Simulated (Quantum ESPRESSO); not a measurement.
# CrSe2: magnetism against volume, part 2 of 2

Aim: follow moments and order energies of CrSe2 with volume.

Quantum ESPRESSO 7.5; PBEsol with U = 3.5 eV on Cr d (ortho-atomic projectors); plane waves with GBRV 1.5 PBEsol potentials, no spin-orbit coupling.

So far, absolute magnetization (μB): step 2 (volume 0.94, ferro +) 3.82.

### 4. Volume 0.94, no spin polarisation

Contents of pw.in:

```
&CONTROL
  calculation = 'scf'
  prefix = 'pwscf'
  outdir = './tmp'
  pseudo_dir = './pseudo'
  disk_io = 'nowf'
  tprnfor = .true.
  tstress = .true.
/
&SYSTEM
  ibrav = 0
  nat = 3
  ntyp = 2
  ecutwfc = 40
  ecutrho = 280
  nbnd = 20
  occupations = 'smearing'
  smearing = 'fd'
  degauss = 0.00734986
/
&ELECTRONS
  conv_thr = 6d-09
  electron_maxstep = 150
  mixing_beta = 0.3
/
ATOMIC_SPECIES
Cr     51.9961 cr_pbesol_v1.5.uspp.F.UPF
Se     78.9710 se_pbesol_v1.uspp.F.UPF
CELL_PARAMETERS angstrom
   3.4560442518    0.0000000000    0.0000000000
  -1.7280221259    2.9930221187    0.0000000000
   0.0000000000    0.0000000000    5.6551769200
ATOMIC_POSITIONS crystal
Cr      0.0000000000    0.0000000000    0.0000000000
Se      0.6666666700    0.3333333300    0.7528510100
Se      0.3333333300    0.6666666700    0.2471489900
K_POINTS automatic
8 8 4 0 0 0
HUBBARD {ortho-atomic}
U Cr-3d 3.5000
```

Run with:

```
> OMP_NUM_THREADS=1 mpirun -n 2 pw.x -nk 2 -in pw.in > pw.out
```

The log of the run:

```text
     [... lines left out ...]
Program PWSCF v.7.5 starts
     [... lines left out ...]
     number of atoms/cell      =            3
     [... lines left out ...]
     number of electrons       =        26.00
     number of Kohn-Sham states=           20
     kinetic-energy cutoff     =      40.0000  Ry
     charge density cutoff     =     280.0000  Ry
     scf convergence threshold =      6.0E-09
     [... lines left out ...]
     12 Sym. Ops., with inversion, found
     [... lines left out ...]
     number of k points=    35  Fermi-Dirac smearing, width (Ry)=  0.0073
     [... lines left out ...]
     iteration # 15     ecut=    40.00 Ry     beta= 0.30
     [... lines left out ...]
     Tr[ns(  1)] =   4.67988
     [... lines left out ...]
     the Fermi energy is     8.8491 ev
!    total energy              =    -261.74402136 Ry
     estimated scf accuracy    <          1.7E-09 Ry
     smearing contrib. (-TS)   =      -0.00703486 Ry
     [... lines left out ...]
     convergence has been achieved in  15 iterations
     [... lines left out ...]
     Total force =     0.027127     Total SCF correction =     0.000006
     [... lines left out ...]
          total   stress  (Ry/bohr**3)                   (kbar)     P=      -41.03
     [... lines left out ...]
```

It took 34 s on 2 MPI ranks of AMD EPYC 7R13 (Zen 3), shared host; peak memory 0.23 GiB.

This step gave:

| Item | Value |
| --- | --- |
| smearing term TS | 0.09571 eV |
| pressure | -4.103 GPa |
| final state | non-magnetic (no spin polarisation) |

### 5. Volume 1.1, ferro +

Changes to pw.in since step 4:

```diff
@@ -15,3 +15,3 @@
   ecutrho = 280
-  nbnd = 20
+  nbnd = 22
   occupations = 'smearing'
@@ -19,2 +19,5 @@
   degauss = 0.00734986
+  nspin = 2
+  starting_magnetization(1) = 0.2143
+  starting_magnetization(2) = 0
 /
@@ -29,5 +32,5 @@
 CELL_PARAMETERS angstrom
-   3.4560442518    0.0000000000    0.0000000000
-  -1.7280221259    2.9930221187    0.0000000000
-   0.0000000000    0.0000000000    5.6551769200
+   3.6419521751    0.0000000000    0.0000000000
+  -1.8209760875    3.1540231029    0.0000000000
+   0.0000000000    0.0000000000    5.9593808365
 ATOMIC_POSITIONS crystal
```

The log of the run:

```text
     [... lines left out ...]
Program PWSCF v.7.5 starts
     [... lines left out ...]
     number of atoms/cell      =            3
     [... lines left out ...]
     number of electrons       =        26.00
     number of Kohn-Sham states=           22
     kinetic-energy cutoff     =      40.0000  Ry
     charge density cutoff     =     280.0000  Ry
     scf convergence threshold =      6.0E-09
     [... lines left out ...]
     12 Sym. Ops., with inversion, found
     [... lines left out ...]
     number of k points=    35  Fermi-Dirac smearing, width (Ry)=  0.0073
     [... lines left out ...]
     iteration # 14     ecut=    40.00 Ry     beta= 0.30
     [... lines left out ...]
     Magnetic moment per site  (integrated on atomic sphere of radius R)
     atom   1 (R=0.291)  charge= 12.1726  magn=  3.1708
     atom   2 (R=0.291)  charge=  3.8385  magn= -0.3033
     atom   3 (R=0.291)  charge=  3.8385  magn= -0.3033
     [... lines left out ...]
     Tr[ns(  1)] (up, down, total) =   3.98537  0.47326  4.45863
     [... lines left out ...]
     the Fermi energy is     6.1080 ev
!    total energy              =    -261.91919607 Ry
     estimated scf accuracy    <          7.2E-10 Ry
     smearing contrib. (-TS)   =      -0.00370705 Ry
     [... lines left out ...]
     total magnetization       =     2.62 Bohr mag/cell
     absolute magnetization    =     4.33 Bohr mag/cell
     convergence has been achieved in  14 iterations
     [... lines left out ...]
     Total force =     0.019216     Total SCF correction =     0.000022
     [... lines left out ...]
          total   stress  (Ry/bohr**3)                   (kbar)     P=      -46.92
     [... lines left out ...]
```

It took 52 s on 2 MPI ranks; peak memory 0.33 GiB; 1.7 min of CPU time.

Numbers from this step:

| Property | Result |
| --- | --- |
| smearing term TS | 0.05044 eV |
| pressure | -4.692 GPa |
| magnetization | 2.617 μB |
| absolute magnetization | 4.329 μB |
| final state | ferromagnetic |
| largest moment | 3.171 μB |

### 6. A faulty input

One input was spoiled on purpose, to see how the program answers.

Changes to pw.in since step 5:

```diff
@@ -16,5 +16,3 @@
   nbnd = 22
-  occupations = 'smearing'
-  smearing = 'fd'
-  degauss = 0.00734986
+  occupations = 'fixed'
   nspin = 2
@@ -25,3 +23,3 @@
   conv_thr = 6d-09
-  electron_maxstep = 150
+  electron_maxstep = 50
   mixing_beta = 0.3
@@ -32,5 +30,5 @@
 CELL_PARAMETERS angstrom
-   3.6419521751    0.0000000000    0.0000000000
-  -1.8209760875    3.1540231029    0.0000000000
-   0.0000000000    0.0000000000    5.9593808365
+   3.5280658036    0.0000000000    0.0000000000
+  -1.7640329018    3.0553946121    0.0000000000
+   0.0000000000    0.0000000000    5.7730268628
 ATOMIC_POSITIONS crystal
```

The log of the run:

```text
     [... lines left out ...]
Program PWSCF v.7.5 starts
     Error in routine iosys (1):
     fixed occupations and lsda need tot_magnetization
 %%%%%%%%%%%%%%%%%%%%%%%%%%%%%%%%%%%%%%%%%%%%%%%%%%%%%%%%%%%%%%%%%%%%%%%%%%%%%%
     stopping ...
```

Elapsed: 0.78 s, on 2 MPI ranks; peak memory 0.05 GiB.

The input was rejected at the start.

The program's message: “iosys (1): fixed occupations and lsda need tot_magnetization”

The fault put into the input: fixed occupations for a magnet without a total moment.

### 7. All points

The runs not shown differ from these in the moved quantity alone.

States, by row:

```tsv
volume	ferro +	antiferro q=(0,1/2,1/2) +-	no spin polarisation
0.94	ferromagnetic	antiferromagnetic	non-magnetic
0.97	ferromagnetic	antiferromagnetic	non-magnetic
1	ferromagnetic	antiferromagnetic	non-magnetic
1.03	ferromagnetic	antiferromagnetic	non-magnetic
1.06	ferromagnetic	antiferromagnetic	non-magnetic
1.1	ferromagnetic	antiferromagnetic	non-magnetic
```

The largest site moment by volume:

```tsv
volume (factor)	ferro + (μB)	antiferro q=(0,1/2,1/2) +- (μB)
0.9400	2.87	2.81
0.9700	2.93	2.87
1.0000	2.99	2.93
1.0300	3.05	2.99
1.0600	3.10	3.05
1.1000	3.17	3.12
```

The energy less that of the parallel start by volume; values in meV a seeded atom:

```tsv
volume (factor)	antiferro q=(0,1/2,1/2) +-	no spin polarisation
0.9400	85.0	2368
0.9700	85.7	2492
1.0000	86.4	2612
1.0300	86.9	2727
1.0600	87.5	2837
1.1000	88.4	2979
```

Energy over the lowest against volume; values in meV an atom:

```tsv
volume (factor)	ferro +	antiferro q=(0,1/2,1/2) +-	no spin polarisation
0.9400	31.2	59.6	821
0.9700	10.6	39.2	841
1.0000	0.755	29.5	871
1.0300	0	29.0	909
1.0600	6.93	36.1	953
1.1000	26.1	55.5	1019
```

### 8. Outcome

| Quantity | Value |
| --- | --- |
| moment, parallel start | 2.87 to 3.17 μB |
| states met from these starts | antiferromagnetic and ferromagnetic |

What this shows: The moment of the parallel start goes from 2.87 μB at 0.94 to 3.17 μB at 1.1. The net moment of the cell goes from 2.56 to 2.62 μB. The radius of the spheres follows the nearest distance, so part of the change of the site moments is the spheres'. The largest moment of the start antiferro q=(0,1/2,1/2) +- lies between 2.81 and 3.12 μB. The start antiferro q=(0,1/2,1/2) +- lies over the parallel one at every finished point, by 85.0 to 88.4 meV a seeded atom. Energies are free energies at an electronic temperature of 1160 K, which lowers moments and differences where the moments are itinerant.

[Logs and program files are shortened in this print: banners, set-up blocks, solver, clock and traceback lines can be left out without a mark of their own.]

[Logs are printed without paths, hosts, clocks, repeated set-up lines and the standing remarks that a program may print on its own settings, such as how far it seeks lower states.]

[Hosts, paths, dates, database ids (printed as entryN), source tags and the programs' standing remarks are cut or masked in the printed files.]

[Where a cell is said to come from a database of computed structures, the database is the Materials Project.]
